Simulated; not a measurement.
# The gap of KCl (Sylvite): a ladder of methods and an error budget, part 2 of 3

The study climbs from cheap functionals to G0W0 on KCl (Sylvite) and then asks what each convergence step is worth.

Density functionals, hybrids, G0W0, plane waves, PAW. Known limits of the many-body steps: not at the basis limit.

So far. Step 6 (PBE0): The gap stands +2.05 eV against PBE. Step 7 (DDH-PBE0): The gap stands +3.56 eV against PBE; the share of exchange is 0.431, one over an ε∞ of 2.3.

In doubt: masses and optical values from hybrid runs of this build are listed as unsure (step 12), which bears on the screening that GW takes from such a start.

## (8) Dielectric tensor

ε∞ sets how strongly the crystal screens. Perturbation theory gives it with local fields and without a sum over empty bands.

This step: dielectric response by perturbation theory, PBE, plane waves, PAW.

input.yaml

```yaml
crystal:
  lattice:
    - [0.0, 3.14647, 3.14647]
    - [3.14647, 0.0, 3.14647]
    - [3.14647, 3.14647, 0.0]
  atoms:
    - { symbol: K, position: [0.0, 0.0, 0.0] }
    - { symbol: Cl, position: [0.5, 0.5, 0.5] }
kpoints:
  mp_grid: { grid: [6, 6, 6] }
hamiltonian:
  xc: pbe
scf:
  occupations: { method: fixed }
dielectric: {}
```

On the command line:

```console
dft run input.yaml --threads 3 --pin off --max-ram 92160MiB --backend cuda --events-out ev --progress --plain --runs-dir out --devices 1 --max-vram 13GiB
```

Numbers of over 12 decimals in the logs are rounded to 6 here.

The program printed:

```text
GPUs: using 1 of 1 available (devices: 1).
[...]
GPU FFT provider: cuFFT
GPU libraries: cuBLAS 13.8.2, cuFFT 12.4.0, cuSOLVER 12.3.4
Crystal: 2 atoms, lattice volume = 62.302 Å³
Basis set: ecut = 420 eV, 1243 PW (Γ), exchange–correlation on 60×60×60 points (8 copies of the dense FFT grid, shifted against one another)
Bands: 12, of which v1, the nominal top of the filled ones, is band 8 counted from 1 (7 counted from 0)
Symmetry: 48 space group operations
k-points: 30 of 216 (irreducible under 8 space group operations, time reversal used)
[...]
GPU buffer pool allocated for 27000 grid points (all kernels)
[...]
SCF iter   1: F=—  HF=-2621.220415 eV  |F-HF|=—  |Δ(HF+E_count)|=         —  Δρ=2.32e-4  dr2=1.90e-5  ethr=1.77e-3  ⟨swp⟩=4.1  Hψ=1969  notcnv=0  defer=44
[...]
SCF iter   7: F=-2621.220065 eV  HF=-2621.220065 eV  |F-HF|=1.09e-11  |Δ(HF+E_count)|=   5.11e-9  Δρ=1.49e-7  dr2=1.33e-11  ethr=1.00e-12  ⟨swp⟩=3.6  Hψ=1795  notcnv=0
SCF 1 converged in 7 iterations: F = -2621.220065 eV  dr2 = 1.33e-11
[...]
the response reads at least the filled bands of the reference SCF and the lowest empty band at each k-point, and that SCF's band table does not vouch for those bands. The notice of the band table in this run's record says why
[...]
DFPT response loops at Γ: preconditioner auto → none (the input reference at scf.mixing.eps_inf says where Resta's filter doesn't serve); β = 0.50; Broyden in place of MSR1
SCF converged after 7 iterations
Free energy (F): -2621.220065 eV
[...]
Internal energy: -2621.220065 eV  (E = F + TS)
E sigma→0 (E₀):  -2621.220065 eV
Fermi energy:    0.853480 eV
[...]
--- Band table (eV; the first three rows and the last of 30) ---
  k-point 0: bands = [... 4 lower, -9.7995, 0.8535, 0.8535, 0.8535, 6.0425, 9.2167, 9.2167, 9.2167]
  k-point 1: bands = [... 4 lower, -9.7349, 0.5399, 0.7677, 0.7677, 6.6771, 9.0484, 9.5582, 9.5582]
  k-point 2: bands = [... 4 lower, -9.6155, 0.0236, 0.6054, 0.6054, 7.9022, 9.1160, 10.4836, 10.4836]
  k-point 29: bands = [... 4 lower, -9.7453, 0.2830, 0.4310, 0.4960, 8.1014, 9.7692, 9.9173, 10.9949]
--- Dielectric response (ions clamped): 1 representative field direction + reference, on 30 of 216 k-points (Σ response iterations 7) ---
  k mesh reduced under 8 symmetry operations, with k and −k counted as one. Each operation leaves every solved perturbation unchanged. A smaller set is not considered because the run solves the response to a homogeneous field
  ε∞ (high-frequency dielectric tensor):
        2.322382    -0.000000    -0.000000
        0.000000     2.322382    -0.000000
        0.000000    -0.000000     2.322382
  Born effective charges Z* (e; rows j = field, columns β = displacement):
    site 0:
         1.12519   -0.00000    0.00000
         0.00000    1.12519    0.00000
         0.00000   -0.00000    1.12519
    site 1:
        -1.12519    0.00000    0.00000
         0.00000   -1.12519   -0.00000
         0.00000    0.00000   -1.12519
  Z* charge neutrality: 3.392e-6 e pre-enforcement
  k-mesh period / interband length: 26.7 Å / 1.16 Å = 22.93 at k = (0.0000, 0.0000, 0.0000), direct gap 5.189 eV — 14 or more, which is no proof of convergence
```

Run time: 8 s. Hardware: 1 × NVIDIA H100 80GB HBM3 (shared by 6 runs) with 3 threads of AMD EPYC 7R13 (Zen 3), shared host; peak memory 0.92 GiB; 6.2 s of CPU time.

One over ε∞ averages 0.43, above the quarter of exact exchange in PBE0, which should therefore fall short.

High-frequency dielectric tensor:

```
2.32 0.00 0.00
0.00 2.32 0.00
0.00 0.00 2.32
```

## (9) G0W0, 4×4×4 mesh, 65 empty bands, screening to 60 eV

G0W0 replaces the xc potential by the self-energy, built once from these orbitals. Only a window of levels is corrected, while the sums run over the empty bands that the input names.

This step: G0W0 on PBE, plane waves, PAW.

input.yaml, the sections that differ from step 8:

```yaml
kpoints:
  mp_grid: { grid: [4, 4, 4] }
gw:
  n_empty_bands: 65
  ecut_chi: 60
  qp_bands: [v2, c2]
  qp_kpoints: band_edges
  screening: { model: contour_deformation }
# crystal, hamiltonian, scf: as in step 8
# dielectric: removed
```

The program printed:

```text
GPUs: using 1 of 1 available (devices: 1).
[...]
GPU FFT provider: cuFFT
GPU libraries: cuBLAS 13.8.2, cuFFT 12.4.0, cuSOLVER 12.3.4
Crystal: 2 atoms, lattice volume = 62.302 Å³
Basis set: ecut = 420 eV, 1243 PW (Γ)
Bands: 12, of which v1, the nominal top of the filled ones, is band 8 counted from 1 (7 counted from 0)
Symmetry: 48 space group operations
[...]
k-points: 8 of 64
[...]
1    10      9.0094    -4.2258    -3.1032    -8.8044  0.8597    10.5053    10.4848  root
[...]
7     7      0.3817   -20.1252     2.7886   -15.5257  0.8072    -1.4714    -1.4293  root
     7     8      0.3817   -20.1252     2.7886   -15.5257  0.8072    -1.4714    -1.4293  root
     7     9      8.8818    -4.2775    -3.0569    -8.6986  0.8586    10.2637    10.2461  root
     7    10      8.8818    -4.2775    -3.0569    -8.6986  0.8586    10.2637    10.2461  root
[key lines of the parts left out:]
SCF converged after 6 iterations
Free energy (F): -2621.219872 eV
Fermi energy:    0.853681 eV
```

Elapsed: 12 s, on 1 × NVIDIA H100 80GB HBM3 (shared by 6 runs) with 3 threads; peak memory 0.98 GiB.

Numbers from this step:

- bands summed: 73
- RPA ε∞ on this mesh (eigenvalues): 2.177, 2.177, 2.177
- plane waves in the screening matrix: 59
- G0W0 gap on the mesh: 7.650 eV
- k of the valence top: 0, 0, 0
- k of the conduction bottom: 0, 0, 0
- starting gap on the mesh: 5.189 eV
- least direct G0W0 gap on the computed points: 7.650 eV

The gap on the mesh goes from 5.19 eV to 7.65 eV, a correction of +2.46 eV. Between the two edge states, bare exchange in place of the xc potential would open the gap by 8.15 eV, and correlation takes back 5.69 eV.

## (10) G0W0, 4×4×4 mesh, 185 empty bands, screening to 120 eV

Another rung: the empty bands reach about as high as the screening cutoff, so the two stay in balance.

input.yaml, as its differences from that of step 9:

```diff
@@ -15,4 +15,4 @@
 gw:
-  n_empty_bands: 65
-  ecut_chi: 60
+  n_empty_bands: 185
+  ecut_chi: 120
   qp_bands: [v2, c2]
```

The program printed:

```text
GPUs: using 1 of 1 available (devices: 1).
[...]
GPU FFT provider: cuFFT
GPU libraries: cuBLAS 13.8.2, cuFFT 12.4.0, cuSOLVER 12.3.4
Crystal: 2 atoms, lattice volume = 62.302 Å³
Basis set: ecut = 420 eV, 1243 PW (Γ)
Bands: 12, of which v1, the nominal top of the filled ones, is band 8 counted from 1 (7 counted from 0)
Symmetry: 48 space group operations
[...]
k-points: 8 of 64
[...]
1    10      9.0094    -4.2258    -3.2648    -8.8044  0.8579    10.3390    10.3231  root
[...]
7     7      0.3817   -20.1252     2.5203   -15.5257  0.8009    -1.7552    -1.6976  root
     7     8      0.3817   -20.1252     2.5203   -15.5257  0.8009    -1.7552    -1.6976  root
     7     9      8.8818    -4.2775    -3.2159    -8.6986  0.8568    10.1004    10.0870  root
     7    10      8.8818    -4.2775    -3.2159    -8.6986  0.8568    10.1004    10.0870  root
[key lines of the parts left out:]
SCF converged after 6 iterations
Free energy (F): -2621.219872 eV
Fermi energy:    0.853681 eV
```

Run time: 12 s. Hardware: 1 × NVIDIA H100 80GB HBM3 (shared by 6 runs) with 3 threads; peak memory 1.1 GiB; 6 s of CPU time.

This step gave:

```
bands summed                                 : 193
RPA ε∞ on this mesh (eigenvalues)            : 2.174, 2.174, 2.174
plane waves in the screening matrix          : 169
G0W0 gap on the mesh                         : 7.878 eV
k of the valence top                         : 0, 0, 0
k of the conduction bottom                   : 0, 0, 0
starting gap on the mesh                     : 5.189 eV
least direct G0W0 gap on the computed points : 7.878 eV
```

Against the run with 4×4×4 mesh, 65 empty bands, screening to 60 eV, the gap moves by +0.23 eV.

## (11) G0W0, 4×4×4 mesh, 400 empty bands, screening to 200 eV

input.yaml, as its differences from that of step 10:

```diff
@@ -15,4 +15,4 @@
 gw:
-  n_empty_bands: 185
-  ecut_chi: 120
+  n_empty_bands: 400
+  ecut_chi: 200.0
   qp_bands: [v2, c2]
```

The program printed:

```text
GPUs: using 1 of 1 available (devices: 1).
[...]
GPU FFT provider: cuFFT
GPU libraries: cuBLAS 13.8.2, cuFFT 12.4.0, cuSOLVER 12.3.4
Crystal: 2 atoms, lattice volume = 62.302 Å³
Basis set: ecut = 420 eV, 1243 PW (Γ)
Bands: 12, of which v1, the nominal top of the filled ones, is band 8 counted from 1 (7 counted from 0)
Symmetry: 48 space group operations
[...]
k-points: 8 of 64
[...]
GPU buffer pool allocated for 27000 grid points (all kernels)
[...]
SCF iter   1: F=—  HF=-2621.220130 eV  |F-HF|=—  |Δ(HF+E_count)|=         —  Δρ=2.11e-4  dr2=1.54e-5  ethr=1.77e-3  ⟨swp⟩=4.4  Hψ=520  notcnv=0  defer=12
[...]
SCF iter   6: F=-2621.219872 eV  HF=-2621.219872 eV  |F-HF|=3.07e-8  |Δ(HF+E_count)|=   1.20e-7  Δρ=6.80e-6  dr2=3.83e-8  ethr=6.25e-10  ⟨swp⟩=4.4  Hψ=435  notcnv=0
SCF 1 converged in 6 iterations: F = -2621.219872 eV  dr2 = 3.83e-8
[...]
G₀W₀ screening: q 1/8
[... further progress lines ...]
[...]
SCF converged after 6 iterations
Free energy (F): -2621.219872 eV
[...]
Internal energy: -2621.219872 eV  (E = F + TS)
E sigma→0 (E₀):  -2621.219872 eV
Fermi energy:    0.853681 eV
[...]
--- Band table (eV; the first three rows and the last of 8) ---
  k-point 0: bands = [... 4 lower, -9.7997, 0.8537, 0.8537, 0.8537, 6.0426, 9.2168, 9.2168, 9.2168]
  k-point 1: bands = [... 4 lower, -9.6738, 0.2677, 0.6853, 0.6853, 7.2988, 9.0094, 9.9621, 9.9621]
  k-point 2: bands = [... 4 lower, -9.5596, -0.1989, 0.5285, 0.5285, 8.4347, 9.4560, 11.3516, 11.3516]
  k-point 7: bands = [... 4 lower, -9.7107, 0.3673, 0.3817, 0.3817, 8.8818, 8.8818, 10.2917, 10.7063]
[...]
0     7      0.8537   -20.8086     2.2569   -16.3627  0.7990    -1.3961    -1.3353  root
     0     8      0.8537   -20.8086     2.2569   -16.3627  0.7990    -1.3961    -1.3353  root
     0     9      6.0426    -4.2173    -3.0720    -7.9235  0.8676     6.6796     6.6768  root
     0    10      9.2168    -4.2390    -3.4319    -9.1828  0.8598    10.7490    10.7286  root
     1     7      0.6853   -20.4939     2.2819   -16.0092  0.7986    -1.5809    -1.5173  root
     1     8      0.6853   -20.4939     2.2819   -16.0092  0.7986    -1.5809    -1.5173  root
     1     9      7.2988    -4.8886    -3.1539    -8.7549  0.8600     8.0151     8.0112  root
     1    10      9.0094    -4.2258    -3.3418    -8.8044  0.8572    10.2601    10.2462  root
     2     7      0.5285   -20.2341     2.3118   -15.7049  0.7979    -1.7554    -1.6889  root
     2     8      0.5285   -20.2341     2.3118   -15.7049  0.7979    -1.7554    -1.6889  root
     2     9      8.4347    -3.7763    -3.1087    -7.5987  0.8621     9.1525     9.1483  root
     2    10      9.4560    -5.6962    -3.5391   -10.4366  0.8427    10.6725    10.6572  root
     3     7      0.7244   -20.6288     2.2802   -16.1393  0.7990    -1.5482    -1.4849  root
     3     8      0.7244   -20.6288     2.2802   -16.1393  0.7990    -1.5482    -1.4849  root
     3     9      7.4981    -4.8466    -3.2172    -8.8575  0.8597     8.2967     8.2918  root
     3    10      8.0938    -3.5355    -3.1821    -7.8844  0.8652     9.2717     9.2606  root
     4     7      0.4560   -20.1759     2.3237   -15.6122  0.7986    -1.8524    -1.7840  root
     4     8      0.5794   -20.4003     2.3087   -15.8690  0.7984    -1.7092    -1.6432  root
     4     9      8.2400    -3.8153    -3.1779    -8.0513  0.8624     9.3074     9.2980  root
     4    10      9.1302    -5.0349    -3.3961    -9.4079  0.8506    10.1161    10.1071  root
     5     7      0.5283   -20.2822     2.3052   -15.7406  0.7993    -1.7749    -1.7080  root
     5     8      0.5418   -20.2760     2.3114   -15.7478  0.7979    -1.7413    -1.6750  root
     5     9      8.4818    -4.9399    -3.2843    -9.0915  0.8544     9.3556     9.3490  root
     5    10      8.9755    -4.2449    -3.3005    -8.6727  0.8561    10.1145    10.1028  root
     6     7      0.6308   -20.5691     2.3066   -16.0342  0.7988    -1.6632    -1.5976  root
     6     8      0.6308   -20.5691     2.3066   -16.0342  0.7988    -1.6632    -1.5976  root
     6     9      7.3802    -3.3440    -3.0584    -7.4438  0.8681     8.4299     8.4216  root
     6    10      9.1919    -4.4950    -3.4307    -9.0146  0.8600    10.2907    10.2808  root
     7     7      0.3817   -20.1252     2.3377   -15.5257  0.7992    -1.9504    -1.8801  root
     7     8      0.3817   -20.1252     2.3377   -15.5257  0.7992    -1.9504    -1.8801  root
     7     9      8.8818    -4.2775    -3.2946    -8.6986  0.8561    10.0199    10.0083  root
     7    10      8.8818    -4.2775    -3.2946    -8.6986  0.8561    10.0199    10.0083  root
```

Wall time 11 s (1 × NVIDIA H100 80GB HBM3 (shared by 6 runs) with 3 threads); peak memory 1.3 GiB.

This step gave:

```
bands summed                                 : 408
RPA ε∞ on this mesh (eigenvalues)            : 2.173, 2.173, 2.173
plane waves in the screening matrix          : 411
q-points in the mesh                         : 64
G0W0 gap on the mesh                         : 8.012 eV
k of the valence top                         : 0, 0, 0
k of the conduction bottom                   : 0, 0, 0
starting gap on the mesh                     : 5.189 eV
Z at the valence top                         : 0.7990
Z at the conduction bottom                   : 0.8676
least direct G0W0 gap on the computed points : 8.012 eV
```

Against the run with 4×4×4 mesh, 185 empty bands, screening to 120 eV, the gap moves by +0.13 eV.

Limits: finite bands, cutoff and mesh. v1 is the top filled band, c1 the lowest empty one. The levels before and after the correction (eV, zero at the valence-band top of each column):

```csv
,conduction bottom,valence top
Kohn-Sham,5.19,0.00
G0W0,8.01,0.00
```

```csv
,level,occupation,energy (eV)
Kohn-Sham,Γ v2-v1,2,0.000
Kohn-Sham,Γ c1,0,5.189
Kohn-Sham,Γ c2,0,8.363
G0W0,Γ v2-v1,2,0.000
G0W0,Γ c1,0,8.012
G0W0,Γ c2,0,12.064
```

How the two edges are built up, in eV (the quasiparticle level is the starting level plus Σx plus Σc less Vxc):

```csv
run,edge,start,Σx,Σc,Vxc,Z,QP
73 bands,valence top,0.85,-20.81,2.76,-16.36,0.81,-0.84
73 bands,conduction bottom,6.04,-4.22,-2.94,-7.92,0.87,6.81
193 bands,valence top,0.85,-20.81,2.46,-16.36,0.80,-1.13
193 bands,conduction bottom,6.04,-4.22,-3.00,-7.92,0.87,6.74
408 bands,valence top,0.85,-20.81,2.26,-16.36,0.80,-1.34
408 bands,conduction bottom,6.04,-4.22,-3.07,-7.92,0.87,6.68
```

## (12) G0W0@HSE06, 4×4×4 mesh, 185 empty bands, screening to 120 eV

One-shot GW remembers its start. Another functional's orbitals and levels show by how much. Bands and cutoff differ from the step before, so it is read against an earlier run that matches them.

This step: G0W0 on HSE06, plane waves, PAW.

input.yaml, as its differences from that of step 11:

```diff
@@ -11,3 +11,3 @@
 hamiltonian:
-  xc: pbe
+  xc: hse06
 scf:
@@ -15,4 +15,4 @@
 gw:
-  n_empty_bands: 400
-  ecut_chi: 200.0
+  n_empty_bands: 185
+  ecut_chi: 120
   qp_bands: [v2, c2]
```

The program printed:

```text
GPUs: using 1 of 1 available (devices: 1).
[...]
GPU FFT provider: cuFFT
GPU libraries: cuBLAS 13.8.2, cuFFT 12.4.0, cuSOLVER 12.3.4
Crystal: 2 atoms, lattice volume = 62.302 Å³
Basis set: ecut = 420 eV, 1243 PW (Γ)
Bands: 12, of which v1, the nominal top of the filled ones, is band 8 counted from 1 (7 counted from 0)
Symmetry: 48 space group operations
[...]
k-points: 8 of 64
[...]
1     9      7.6480    -4.6010    -2.8654    -8.1369  0.8818     8.3211     8.3185  root
     1    10      9.4877    -3.8711    -2.9615    -7.8304  0.8802    10.4918    10.4855  root
[...]
7     7     -0.6319   -20.1899     2.1021   -16.6212  0.8303    -2.1172    -2.0984  root
     7     8     -0.6319   -20.1899     2.1021   -16.6212  0.8303    -2.1172    -2.0984  root
     7     9      9.3259    -3.9438    -2.9260    -7.7958  0.8792    10.2574    10.2519  root
     7    10      9.3259    -3.9438    -2.9260    -7.7958  0.8792    10.2574    10.2519  root
[key lines of the parts left out:]
Free energy (F): -2622.888338 eV
Fermi energy:    -0.132823 eV
```

Wall time 16 s (1 × NVIDIA H100 80GB HBM3 (shared by 6 runs) with 3 threads); peak memory 1.2 GiB; 16 s of CPU time.

Numbers from this step:

```yaml
bands_summed: 193
rpa_eps_infinity_on_this_mesh_eigenvalues: 1.988, 1.988, 1.988
plane_waves_in_the_screening_matrix: 169
g0w0_gap_on_the_mesh: 8.490 eV
k_of_the_valence_top: 0, 0, 0
k_of_the_conduction_bottom: 0, 0, 0
starting_gap_on_the_mesh: 6.499 eV
least_direct_g0w0_gap_on_the_computed_points: 8.490 eV
```

Against the run with 4×4×4 mesh, 185 empty bands, screening to 120 eV on PBE, the gap moves by +0.61 eV, while the start moved by +1.31 eV.

## (13) G0W0@PBE, 4×4×4 mesh, 185 empty bands, screening to 120 eV, plasmon pole

A plasmon pole stands in for the full frequency dependence of the screening; this run shows what that costs in accuracy.

This step: G0W0 on PBE, plane waves, PAW.

input.yaml, as its differences from that of step 12:

```diff
@@ -11,3 +11,3 @@
 hamiltonian:
-  xc: hse06
+  xc: pbe
 scf:
@@ -19,2 +19,2 @@
   qp_kpoints: band_edges
-  screening: { model: contour_deformation }
+  screening: { model: godby_needs }
```

The program printed:

```text
GPUs: using 1 of 1 available (devices: 1).
[...]
GPU FFT provider: cuFFT
GPU libraries: cuBLAS 13.8.2, cuFFT 12.4.0, cuSOLVER 12.3.4
Crystal: 2 atoms, lattice volume = 62.302 Å³
Basis set: ecut = 420 eV, 1243 PW (Γ)
Bands: 12, of which v1, the nominal top of the filled ones, is band 8 counted from 1 (7 counted from 0)
Symmetry: 48 space group operations
[...]
k-points: 8 of 64
[...]
1    10      9.0094    -4.2258    -3.2243    -8.8044  0.8686    10.3753    10.3637  root
[...]
7     7      0.3817   -20.1252     2.4970   -15.5257  0.8111    -1.7334    -1.7209  root
     7     8      0.3817   -20.1252     2.4970   -15.5257  0.8111    -1.7334    -1.7209  root
     7     9      8.8818    -4.2775    -3.1788    -8.6986  0.8687    10.1370    10.1241  root
     7    10      8.8818    -4.2775    -3.1788    -8.6986  0.8687    10.1370    10.1241  root
[key lines of the parts left out:]
SCF converged after 6 iterations
Free energy (F): -2621.219872 eV
Fermi energy:    0.853681 eV
```

The job ended after 15 s (1 × NVIDIA H100 80GB HBM3 (shared by 6 runs) with 3 threads; peak memory 1.1 GiB; 9 s of CPU time).

Numbers from this step:

```yaml
bands_summed: 193
plasmon_pole_fit_frequency: 18.82 eV
rpa_eps_infinity_on_this_mesh_eigenvalues: 2.174, 2.174, 2.174
plane_waves_in_the_screening_matrix: 169
g0w0_gap_on_the_mesh: 7.901 eV
k_of_the_valence_top: 0, 0, 0
k_of_the_conduction_bottom: 0, 0, 0
starting_gap_on_the_mesh: 5.189 eV
least_direct_g0w0_gap_on_the_computed_points: 7.901 eV
```

Against the run with 4×4×4 mesh, 185 empty bands, screening to 120 eV, the gap moves by +0.02 eV.

[end of part 2 of 3]

[Paths, hosts, dates, memory and timing lines, banners, echoed tables and standing remarks are left out of the program output.]

[Logs are printed without paths, hosts, clocks, repeated set-up lines and the standing remarks that a program may print on its own settings, such as how far it seeks lower states.]

[Runs of the session that timed out or met a known fault of the program may be left out.]

[Cells called generated may have been cut or substituted from an entry of the Crystallography Open Database or the Materials Project.]

[Hosts, paths, dates, database ids (printed as entryN), source tags and the programs' standing remarks are cut or masked in the printed files.]
